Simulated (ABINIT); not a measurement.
# Quasiparticle gap of Al2O3 (R-3) in ABINIT, part 2 of 3

How does a plane-wave GW calculation on Al2O3 (R-3) run from the first input to the gap?

ABINIT 10.8.3; LDA and many-body steps on it, plane waves. Known limits of the many-body steps: not at the basis limit.

So far. Step 2 (Ground state): The gap is indirect, with the least direct gap 0.017 eV higher.

### Step 3. Bands along the symmetry lines

Level of this step: DFT, LDA, plane waves, norm-conserving pseudopotentials (ABINIT).

The cheap functional maps the bands first; the places of the edges decide which points the dearer methods must see.

Input file run.abi:

```
acell 3*1.0 Angstrom
rprim 
  2.398800013908 1.384947833785 4.462708699993
  -2.398800013908 1.384947833785 4.462708699993
  0.000000000000 -2.769895667501 4.462708700014
ntypat 2
znucl 13 8
natom 10
typat 1 1 1 1 2 2 2 2 2 2
xred 
  0.000000000000 0.000000000000 0.000000000000
  0.500000000000 0.500000000000 0.500000000000
  0.693198150000 0.693198150000 0.693198150000
  0.306801850000 0.306801850000 0.306801850000
  0.396037710000 0.107972520000 0.720361470000
  0.892027480000 0.279638530000 0.603962290000
  0.279638530000 0.603962290000 0.892027480000
  0.720361470000 0.396037710000 0.107972520000
  0.107972520000 0.720361470000 0.396037710000
  0.603962290000 0.892027480000 0.279638530000
pp_dirpath "pseudos"
pseudos "Al.upf, O.upf"
ecut 36
iscf -2
irdden 1
kptopt 0
nkpt 31
kpt 
  0.00000000 0.00000000 0.00000000
  -0.12500000 -0.12500000 -0.12500000
  -0.25000000 -0.25000000 -0.25000000
  -0.37500000 -0.37500000 -0.37500000
  -0.50000000 -0.50000000 -0.50000000
  -0.43271827 -0.56728173 -0.50000000
  -0.36543655 -0.63456345 -0.50000000
  -0.29815482 -0.70184518 -0.50000000
  -0.23087309 -0.76912691 -0.50000000
  0.23087309 -0.50000000 -0.23087309
  0.17315482 -0.50000000 -0.17315482
  0.11543655 -0.50000000 -0.11543655
  0.05771827 -0.50000000 -0.05771827
  0.00000000 -0.50000000 0.00000000
  0.00000000 -0.37500000 0.00000000
  0.00000000 -0.25000000 0.00000000
  0.00000000 -0.12500000 0.00000000
  0.00000000 0.00000000 0.00000000
  0.09135914 -0.09135914 0.00000000
  0.18271828 -0.18271828 0.00000000
  0.27407741 -0.27407741 0.00000000
  0.36543655 -0.36543655 -0.00000000
  0.00000000 -0.63456345 -0.36543655
  0.00000000 -0.60092259 -0.39907741
  0.00000000 -0.56728172 -0.43271828
  0.00000000 -0.53364086 -0.46635914
  0.00000000 -0.50000000 -0.50000000
  0.00000000 -0.37500000 -0.37500000
  0.00000000 -0.25000000 -0.25000000
  0.00000000 -0.12500000 -0.12500000
  0.00000000 0.00000000 0.00000000
istwfk *1
nband 38
nbdbuf 9
tolwfr 1e-07
nstep 50
prtwf 0
prtvol 0
indata_prefix "in"
outdata_prefix "out"
tmpdata_prefix "tmp"
```

Command:

```console
OMP_NUM_THREADS=1 mpirun -n 4 abinit run.abi > log
```

Numbers of over 12 decimals in the logs are rounded to 6 here.

Output:

```text
.Version 10.8.3 of ABINIT. v10.8.2 released Aug 2026.

 Symmetries : space group R-3 (#148); Bravais hR (rhombohedral)
[... echo of the input left out ...]
== DATASET  1 ==================================================================
-   mpi_nproc: 4, omp_nthreads: 1 (-1 if OMP is not activated)

--- !DatasetInfo
iteration_state: {dtset: 1, }
dimensions: {natom: 10, nkpt: 31, mband: 38, nsppol: 1, nspinor: 1, nspden: 1, mpw: 6226, }
cutoff_energies: {ecut:  36.0, pawecutdg:  -1.0, }
electrons: {nelect:   4.80000000E+01, charge:   0.00000000E+00, occopt:   1.00000000E+00, tsmear:   1.00000000E-02, }

 Real(R)+Recip(G) space primitive vectors, cartesian coordinates (Bohr,Bohr^-1):
 R(1)=  4.5330751  2.6171721  8.4332972  G(1)=  0.1103004  0.0636820  0.0395259
 R(2)= -4.5330751  2.6171721  8.4332972  G(2)= -0.1103004  0.0636820  0.0395259
 R(3)=  0.0000000 -5.2343442  8.4332972  G(3)=  0.0000000 -0.1273639  0.0395259
 Unit cell volume ucvol=  6.0030761E+02 bohr^3
 Angles (23,13,12)=  5.43490362E+01  5.43490362E+01  5.43490362E+01 degrees

 getcut: wavevector=  0.0000  0.0000  0.0000  ngfft=  54  54  54
         ecut(hartree)=     36.000   => boxcut(ratio)=   2.01448

--- Pseudopotential description ------------------------------------------------
- Al Generated using ONCVPSP code by D. R. Hamann
- 13.00000   3.00000  180309                  znucl, zion, pspdat
12 -1012 2 -1 1854                            pspcod,pspxc,lmax,lloc,mmax
     nproj     2     2     2
  pspatm : epsatm=    0.57439143
         --- l  ekb(1:nproj) -->
             0    5.725870    0.726131
             1    6.190420    0.914022
             2   -4.229503   -0.925599
 pspatm: atomic psp has been read  and splines computed

- O Generated using ONCVPSP code by D. R. Hamann
-  8.00000   6.00000  201201                  znucl, zion, pspdat
12 -1012 2 -1 926                             pspcod,pspxc,lmax,lloc,mmax
     nproj     2     2     1
  pspatm : epsatm=    6.27558587
         --- l  ekb(1:nproj) -->
[...]
2   -1.033686
 pspatm: atomic psp has been read  and splines computed

--------------------------------------------------------------------------------

================================================================================
 prteigrs : about to open file out_EIG
 Non-SCF case, kpt    1 (  0.00000  0.00000  0.00000), residuals and eigenvalues=
  1.01E-08  2.14E-08  1.68E-08  5.32E-08  1.40E-08  8.60E-08  3.79E-08  1.72E-08
  2.21E-08  4.50E-08  2.75E-08  3.75E-08  7.08E-08  6.13E-08  3.58E-08  5.63E-08
  8.25E-08  2.36E-08  4.79E-08  8.03E-08  9.01E-08  7.88E-08  3.30E-08  9.00E-08
[...]
3.08E-06  4.06E-05  6.34E-05  1.74E-05  1.05E-04  8.97E-06
 -5.2069E-01 -4.2925E-01 -4.1595E-01 -4.1595E-01 -4.1542E-01 -4.1542E-01
 -6.9847E-02 -2.8606E-02 -1.3224E-02 -1.3224E-02 -2.4338E-03  9.7578E-03
[...]
--- !ResultsGS
iteration_state: {dtset: 1, }
comment   : Summary of ground state results
lattice_vectors:
- [  4.5330751,   2.6171721,   8.4332972, ]
- [ -4.5330751,   2.6171721,   8.4332972, ]
- [  0.0000000,  -5.2343442,   8.4332972, ]
lattice_lengths: [   9.92567,    9.92567,    9.92567, ]
lattice_angles: [ 54.349,  54.349,  54.349, ] # degrees, (23, 13, 12)
lattice_volume:   6.0030761E+02
convergence: {deltae:  0.000E+00, res2:  0.000E+00, residm:  9.984E-08, diffor:  0.000E+00, }
etotal    :  -1.09171284E+02
entropy   :   0.00000000E+00
fermie    :   1.75346571E-01
cartesian_stress_tensor: null
pressure_GPa: null
xred      :
- [  0.0000E+00,   0.0000E+00,   0.0000E+00, Al]
- [  5.0000E-01,   5.0000E-01,   5.0000E-01, Al]
- [  6.9320E-01,   6.9320E-01,   6.9320E-01, Al]
- [  3.0680E-01,   3.0680E-01,   3.0680E-01, Al]
- [  3.9604E-01,   1.0797E-01,   7.2036E-01,  O]
- [  8.9203E-01,   2.7964E-01,   6.0396E-01,  O]
- [  2.7964E-01,   6.0396E-01,   8.9203E-01,  O]
- [  7.2036E-01,   3.9604E-01,   1.0797E-01,  O]
- [  1.0797E-01,   7.2036E-01,   3.9604E-01,  O]
- [  6.0396E-01,   8.9203E-01,   2.7964E-01,  O]
cartesian_forces: null
force_length_stats: {min: null, max: null, mean: null, }

 Integrated electronic density in atomic spheres:
 ------------------------------------------------
 Atom  Sphere_radius  Integrated_density
[...]
================================================================================

 ----iterations are completed or convergence reached----

 Mean square residual over all n,k,spin=   48.741E-09; max=  99.841E-09
 reduced coordinates (array xred) for   10 atoms
[...]
0.107972520000      0.720361470000      0.396037710000
       0.603962290000      0.892027480000      0.279638530000

 cartesian coordinates (angstrom) at end:
    1      0.000000     0.000000     0.000000
    2      0.000000     3.45e-11     6.694063
    3      0.000000     4.783e-11     9.280624
[...]
9     -1.468999     0.050216     5.464014
   10     -0.691011     1.297298     7.924112
 length scales=  1.889726125908  1.889726125908  1.889726125908 bohr
              =  1.000000000000  1.000000000000  1.000000000000 angstroms
 prteigrs : about to open file out_EIG
 Eigenvalues (hartree) for nkpt=  31  k points:
 kpt#   1, nband= 38, wtk=  1.00000, kpt=  0.0000  0.0000  0.0000 (reduced coord)
[...]
kpt#   2, nband= 38, wtk=  1.00000, kpt= -0.1250 -0.1250 -0.1250 (reduced coord)
[...]
kpt#   3, nband= 38, wtk=  1.00000, kpt= -0.2500 -0.2500 -0.2500 (reduced coord)
[...]
kpt#  30, nband= 38, wtk=  1.00000, kpt=  0.0000 -0.1250 -0.1250 (reduced coord)
[...]
0.64770    0.65608    0.67180    0.68415    0.70578    0.71190
 kpt#  31, nband= 38, wtk=  1.00000, kpt=  0.0000  0.0000  0.0000 (reduced coord)
[...]
0.12388    0.13893    0.13893    0.14704    0.14704    0.17363    0.17472    0.17472
   0.39686    0.50148    0.56696    0.59884    0.59971    0.59971    0.62216    0.63792
   0.63792    0.65068    0.68101    0.69675    0.69908    0.70291

== END DATASET(S) ==============================================================
================================================================================

 -outvars: echo values of variables after computation  --------
            nband          38
             nkpt          31
          spgroup         148
 [... the other variables as echoed above ...]

 Calculation completed.
```

Run time: 46 s. Hardware: 4 MPI ranks of Arm Neoverse V2, shared host; peak memory 0.41 GiB; 3 min of CPU time.

This step gave:

| Quantity | Value |
| --- | --- |
| gap | 6.023 eV |
| k of the valence top | 0.0914, -0.0914, 0 |
| k of the conduction bottom | 0, 0, 0 |
| least direct gap | 6.045 eV |

The gap is 6.023 eV, −0.005 eV from the run before at this level.

The electronic bands at the labelled points (eV, zero at the top of the highest filled band):

```
     point  band 21  band 22  band 23  band 24  band 25  band 26  band 27  band 28
         Γ    -0.78    -0.05    -0.02    -0.02     6.02     8.87    10.65    11.52
   halfway    -0.78    -0.78    -0.01    -0.01     6.90     8.77    10.42    11.42
         T    -0.81    -0.81    -0.07    -0.07     8.20     8.24    10.33    11.30
   halfway    -1.12    -0.93    -0.48    -0.19     8.83     8.96    10.23    10.80
        H2    -0.86    -0.79    -0.52    -0.30     9.04     9.32     9.69    10.10
jump to H0    -0.86    -0.79    -0.52    -0.30     9.04     9.32     9.69    10.10
   halfway    -0.85    -0.73    -0.31    -0.25     8.82     9.07     9.45     9.84
         L    -1.00    -0.89    -0.23    -0.22     8.99     9.12     9.34     9.52
   halfway    -0.89    -0.48    -0.12    -0.06     7.20     9.60     9.84    10.60
         Γ    -0.78    -0.05    -0.02    -0.02     6.02     8.87    10.65    11.52
   halfway    -0.90    -0.57    -0.11    -0.06     7.59     9.39     9.83    10.40
        S0    -0.86    -0.72    -0.44    -0.31     8.81     9.32     9.59     9.99
jump to S2    -0.86    -0.72    -0.44    -0.31     8.81     9.32     9.59     9.99
   halfway    -0.87    -0.70    -0.52    -0.34     9.00     9.29     9.83    10.03
         F    -0.89    -0.77    -0.44    -0.39     9.18     9.19     9.82    10.22
   halfway    -0.81    -0.58    -0.23    -0.12     7.44     9.57     9.87    10.71
         Γ    -0.78    -0.05    -0.02    -0.02     6.02     8.87    10.65    11.52
```

### Step 4. Empty states on the mesh, 4×4×4 mesh, 376 bands

The sums over transitions need many empty states on a uniform mesh; this step solves for them.

Input file run.abi:

```
acell 3*1.0 Angstrom
rprim 
  2.398800013908 1.384947833785 4.462708699993
  -2.398800013908 1.384947833785 4.462708699993
  0.000000000000 -2.769895667501 4.462708700014
ntypat 2
znucl 13 8
natom 10
typat 1 1 1 1 2 2 2 2 2 2
xred 
  0.000000000000 0.000000000000 0.000000000000
  0.500000000000 0.500000000000 0.500000000000
  0.693198150000 0.693198150000 0.693198150000
  0.306801850000 0.306801850000 0.306801850000
  0.396037710000 0.107972520000 0.720361470000
  0.892027480000 0.279638530000 0.603962290000
  0.279638530000 0.603962290000 0.892027480000
  0.720361470000 0.396037710000 0.107972520000
  0.107972520000 0.720361470000 0.396037710000
  0.603962290000 0.892027480000 0.279638530000
pp_dirpath "pseudos"
pseudos "Al.upf, O.upf"
ecut 36
ngkpt 4 4 4
nshiftk 1
shiftk 0 0 0
kptopt 1
chksymbreak 0
iscf -2
irdden 1
istwfk *1
nband 376
nbdbuf 34
tolwfr 1e-09
nstep 60
prtvol 0
indata_prefix "in"
outdata_prefix "out"
tmpdata_prefix "tmp"
```

Output:

```text
.Version 10.8.3 of ABINIT. v10.8.2 released Aug 2026.

 Symmetries : space group R-3 (#148); Bravais hR (rhombohedral)
[... echo of the input left out ...]
== DATASET  1 ==================================================================
-   mpi_nproc: 4, omp_nthreads: 1 (-1 if OMP is not activated)

--- !DatasetInfo
iteration_state: {dtset: 1, }
dimensions: {natom: 10, nkpt: 14, mband: 376, nsppol: 1, nspinor: 1, nspden: 1, mpw: 6226, }
cutoff_energies: {ecut:  36.0, pawecutdg:  -1.0, }
electrons: {nelect:   4.80000000E+01, charge:   0.00000000E+00, occopt:   1.00000000E+00, tsmear:   1.00000000E-02, }

 Real(R)+Recip(G) space primitive vectors, cartesian coordinates (Bohr,Bohr^-1):
 R(1)=  4.5330751  2.6171721  8.4332972  G(1)=  0.1103004  0.0636820  0.0395259
 R(2)= -4.5330751  2.6171721  8.4332972  G(2)= -0.1103004  0.0636820  0.0395259
 R(3)=  0.0000000 -5.2343442  8.4332972  G(3)=  0.0000000 -0.1273639  0.0395259
 Unit cell volume ucvol=  6.0030761E+02 bohr^3
 Angles (23,13,12)=  5.43490362E+01  5.43490362E+01  5.43490362E+01 degrees

 getcut: wavevector=  0.0000  0.0000  0.0000  ngfft=  54  54  54
         ecut(hartree)=     36.000   => boxcut(ratio)=   2.01448

--- Pseudopotential description ------------------------------------------------
- Al Generated using ONCVPSP code by D. R. Hamann
- 13.00000   3.00000  180309                  znucl, zion, pspdat
12 -1012 2 -1 1854                            pspcod,pspxc,lmax,lloc,mmax
     nproj     2     2     2
  pspatm : epsatm=    0.57439143
         --- l  ekb(1:nproj) -->
             0    5.725870    0.726131
             1    6.190420    0.914022
             2   -4.229503   -0.925599
 pspatm: atomic psp has been read  and splines computed

- O Generated using ONCVPSP code by D. R. Hamann
-  8.00000   6.00000  201201                  znucl, zion, pspdat
12 -1012 2 -1 926                             pspcod,pspxc,lmax,lloc,mmax
     nproj     2     2     1
  pspatm : epsatm=    6.27558587
         --- l  ekb(1:nproj) -->
[...]
2   -1.033686
 pspatm: atomic psp has been read  and splines computed

--------------------------------------------------------------------------------

================================================================================
 prteigrs : about to open file out_EIG
 Non-SCF case, kpt    1 (  0.00000  0.00000  0.00000), residuals and eigenvalues=
  1.14E-10  2.86E-10  1.57E-10  2.68E-10  1.94E-10  3.44E-10  4.12E-10  4.35E-10
  3.35E-10  6.22E-10  4.16E-10  4.15E-10  5.01E-10  4.54E-10  4.71E-10  3.48E-11
  4.25E-11  3.83E-11  7.29E-10  9.31E-11  6.94E-10  9.57E-10  4.05E-11  7.02E-10
[...]
-5.2069E-01 -4.2925E-01 -4.1595E-01 -4.1595E-01 -4.1542E-01 -4.1542E-01
 -6.9847E-02 -2.8606E-02 -1.3224E-02 -1.3224E-02 -2.4338E-03  9.7578E-03
  9.7578E-03  6.1241E-02  7.1382E-02  1.2388E-01  1.2388E-01  1.3893E-01
[...]
4.9260E+00  4.9260E+00  4.9718E+00  4.9718E+00  5.0148E+00  5.0396E+00
  5.0397E+00  5.0434E+00  5.0477E+00  5.0531E+00  5.0545E+00  5.0757E+00
  5.0795E+00  5.0812E+00  5.0899E+00  5.1030E+00
 prteigrs : prtvol=0 or 1, do not print more k-points.

--- !ResultsGS
iteration_state: {dtset: 1, }
comment   : Summary of ground state results
lattice_vectors:
- [  4.5330751,   2.6171721,   8.4332972, ]
- [ -4.5330751,   2.6171721,   8.4332972, ]
- [  0.0000000,  -5.2343442,   8.4332972, ]
lattice_lengths: [   9.92567,    9.92567,    9.92567, ]
lattice_angles: [ 54.349,  54.349,  54.349, ] # degrees, (23, 13, 12)
lattice_volume:   6.0030761E+02
convergence: {deltae:  0.000E+00, res2:  0.000E+00, residm:  9.952E-10, diffor:  0.000E+00, }
etotal    :  -1.09171284E+02
entropy   :   0.00000000E+00
fermie    :   1.75346571E-01
cartesian_stress_tensor: null
pressure_GPa: null
xred      :
- [  0.0000E+00,   0.0000E+00,   0.0000E+00, Al]
- [  5.0000E-01,   5.0000E-01,   5.0000E-01, Al]
- [  6.9320E-01,   6.9320E-01,   6.9320E-01, Al]
- [  3.0680E-01,   3.0680E-01,   3.0680E-01, Al]
- [  3.9604E-01,   1.0797E-01,   7.2036E-01,  O]
- [  8.9203E-01,   2.7964E-01,   6.0396E-01,  O]
- [  2.7964E-01,   6.0396E-01,   8.9203E-01,  O]
- [  7.2036E-01,   3.9604E-01,   1.0797E-01,  O]
- [  1.0797E-01,   7.2036E-01,   3.9604E-01,  O]
- [  6.0396E-01,   8.9203E-01,   2.7964E-01,  O]
cartesian_forces: null
force_length_stats: {min: null, max: null, mean: null, }

 Integrated electronic density in atomic spheres:
 ------------------------------------------------
 Atom  Sphere_radius  Integrated_density
[...]
================================================================================

 ----iterations are completed or convergence reached----

 Mean square residual over all n,k,spin=   38.283E-11; max=  99.515E-11
 reduced coordinates (array xred) for   10 atoms
[...]
0.107972520000      0.720361470000      0.396037710000
       0.603962290000      0.892027480000      0.279638530000

 cartesian coordinates (angstrom) at end:
    1      0.000000     0.000000     0.000000
    2      0.000000     3.45e-11     6.694063
[...]
9     -1.468999     0.050216     5.464014
   10     -0.691011     1.297298     7.924112
 length scales=  1.889726125908  1.889726125908  1.889726125908 bohr
              =  1.000000000000  1.000000000000  1.000000000000 angstroms
 prteigrs : about to open file out_EIG
 Eigenvalues (hartree) for nkpt=  14  k points:
 kpt#   1, nband=376, wtk=  0.01563, kpt=  0.0000  0.0000  0.0000 (reduced coord)
[...]
4.92596    4.92596    4.97183    4.97183    5.01482    5.03962    5.03974    5.04343
   5.04770    5.05309    5.05449    5.07567    5.07947    5.08125    5.08995    5.10298
 prteigrs : prtvol=0 or 1, do not print more k-points.

== END DATASET(S) ==============================================================
================================================================================

 -outvars: echo values of variables after computation  --------
            nband         376
             nkpt          14
          spgroup         148
 [... the other variables as echoed above ...]

 Calculation completed.
```

The job ended after 9.8 min (4 MPI ranks; peak memory 0.86 GiB; 39 min of CPU time).

This step gave:

```yaml
gap: 6.033 eV
k_of_the_valence_top: 0.25, 0.25, 0.25
k_of_the_conduction_bottom: 0, 0, 0
least_direct_gap: 6.045 eV
k_points_computed: 14
lowest_point_of_the_top_converged_band_above_the_valence_top: 123.4578 eV
```

On this mesh the gap is 6.033 eV.

### Step 5. Screening, 4×4×4 mesh, 243 bands, screening to 157 eV

The RPA dielectric matrix is built and inverted for each q.

This step: RPA screening on LDA, plane waves, norm-conserving pseudopotentials.

Changes to run.abi since step 4:

```diff
@@ -28,10 +28,11 @@
 chksymbreak 0
-iscf -2
-irdden 1
 istwfk *1
-nband 376
-nbdbuf 34
-tolwfr 1e-09
-nstep 60
-prtvol 0
+occopt 1
+irdwfk 1
+optdriver 3
+nband 243
+ecuteps 5.77
+inclvkb 2
+awtr 1
+symchi 1
 indata_prefix "in"
```

Output:

```text
.Version 10.8.3 of ABINIT. v10.8.2 released Aug 2026.

 Symmetries : space group R-3 (#148); Bravais hR (rhombohedral)
[... echo of the input left out ...]
== DATASET  1 ==================================================================
-   mpi_nproc: 4, omp_nthreads: 1 (-1 if OMP is not activated)

--- !DatasetInfo
iteration_state: {dtset: 1, }
dimensions: {natom: 10, nkpt: 14, mband: 243, nsppol: 1, nspinor: 1, nspden: 1, mpw: 6226, }
cutoff_energies: {ecut:  36.0, pawecutdg:  -1.0, }
electrons: {nelect:   4.80000000E+01, charge:   0.00000000E+00, occopt:   1.00000000E+00, tsmear:   1.00000000E-02, }

 SCREENING: Calculation of the susceptibility and dielectric matrices

 Based on a program developped by R.W. Godby, V. Olevano, G. Onida, and L. Reining.
 Incorporated in ABINIT by V. Olevano, G.-M. Rignanese, and M. Torrent.
.Using double precision arithmetic ; gwpc =  8

[... cell and pseudopotentials left out ...]
--------------------------------------------------------------------------------

 ==== K-mesh for the wavefunctions ====
 Number of points in the irreducible wedge :    14
[... list of points left out ...]
 Together with  6 symmetry operations and time-reversal symmetry
 yields    64 points in the full Brillouin Zone.

 ==== Q-mesh for the screening function ====
 Number of points in the irreducible wedge :    14
[... list of points left out ...]
 Together with  6 symmetry operations and time-reversal symmetry
 yields    64 points in the full Brillouin Zone.

 setmesh: FFT mesh size selected  =    40x   40x   40
          total number of points  =        64000

 vcoul_init : cutoff-mode = AUXILIARY_FUNCTION
 q-points for optical limit:   1
     1)      0.000010    0.000020    0.000030

- screening: taking advantage of time-reversal symmetry
- Maximum band index for partially occupied states nbvw = 24
- Remaining bands to be divided among processors   nbcw = 219
- Number of bands treated by each node ~54

 Number of electrons calculated from density =   48.0000; Expected =   48.0000
 average of density, n =  0.079959
 r_s =    1.4400
 omega_plasma =   27.2765 [eV]

 calculating chi0 at frequencies [eV] :
  1    0.000000E+00    0.000000E+00
  2    0.000000E+00    2.727654E+01

--------------------------------------------------------------------------------
  q-point number  1        q = ( 0.000000, 0.000000, 0.000000) [r.l.u.]
--------------------------------------------------------------------------------
[... chi0 elements left out ...]
 For q-point:  0.000010 0.000020 0.000030
  dielectric constant =   2.9732
  dielectric constant without local fields =   3.2404

  Average fulfillment of the sum rule on Im[epsilon] for q-point    1 :     75.16  [%]
[... wings left out ...]
  q-point number  2        q = ( 0.250000, 0.000000, 0.000000) [r.l.u.]
--------------------------------------------------------------------------------
[... chi0 elements left out ...]
  Average fulfillment of the sum rule on Im[epsilon] for q-point    2 :     81.61  [%]

 [... 12 further q-points ...]
```

The job ended after 21 min (4 MPI ranks; peak memory 5.2 GiB; 85 min of CPU time).

This step gave:

```
ε∞ with local fields, on this mesh, along the program's q direction : 2.973
the same without local fields                                       : 3.240
plasma frequency                                                    : 27.28 eV
plane waves in the screening matrix                                 : 399
```

Local fields lower ε∞ by 8 %.

[end of part 2 of 3]

[Paths, hosts, dates, memory and timing lines, banners, echoed tables and standing remarks are left out of the program output.]

[Logs are printed without paths, hosts, clocks, repeated set-up lines and the standing remarks that a program may print on its own settings, such as how far it seeks lower states.]

[Runs of the session that timed out or met a known fault of the program may be left out.]

[Hosts, paths, dates, database ids (printed as entryN), source tags and the programs' standing remarks are cut or masked in the printed files.]

[G0W0 gaps are taken among the corrected bands and points alone; a level outside them can change the order at an edge.]

[Where the unnamed code stands beside ABINIT at settings called matched, ABINIT's density can come from a denser mesh and the files from another edition; pairs whose starting gaps differed by over 0.03 eV were left out, so agreement reads better than it is.]
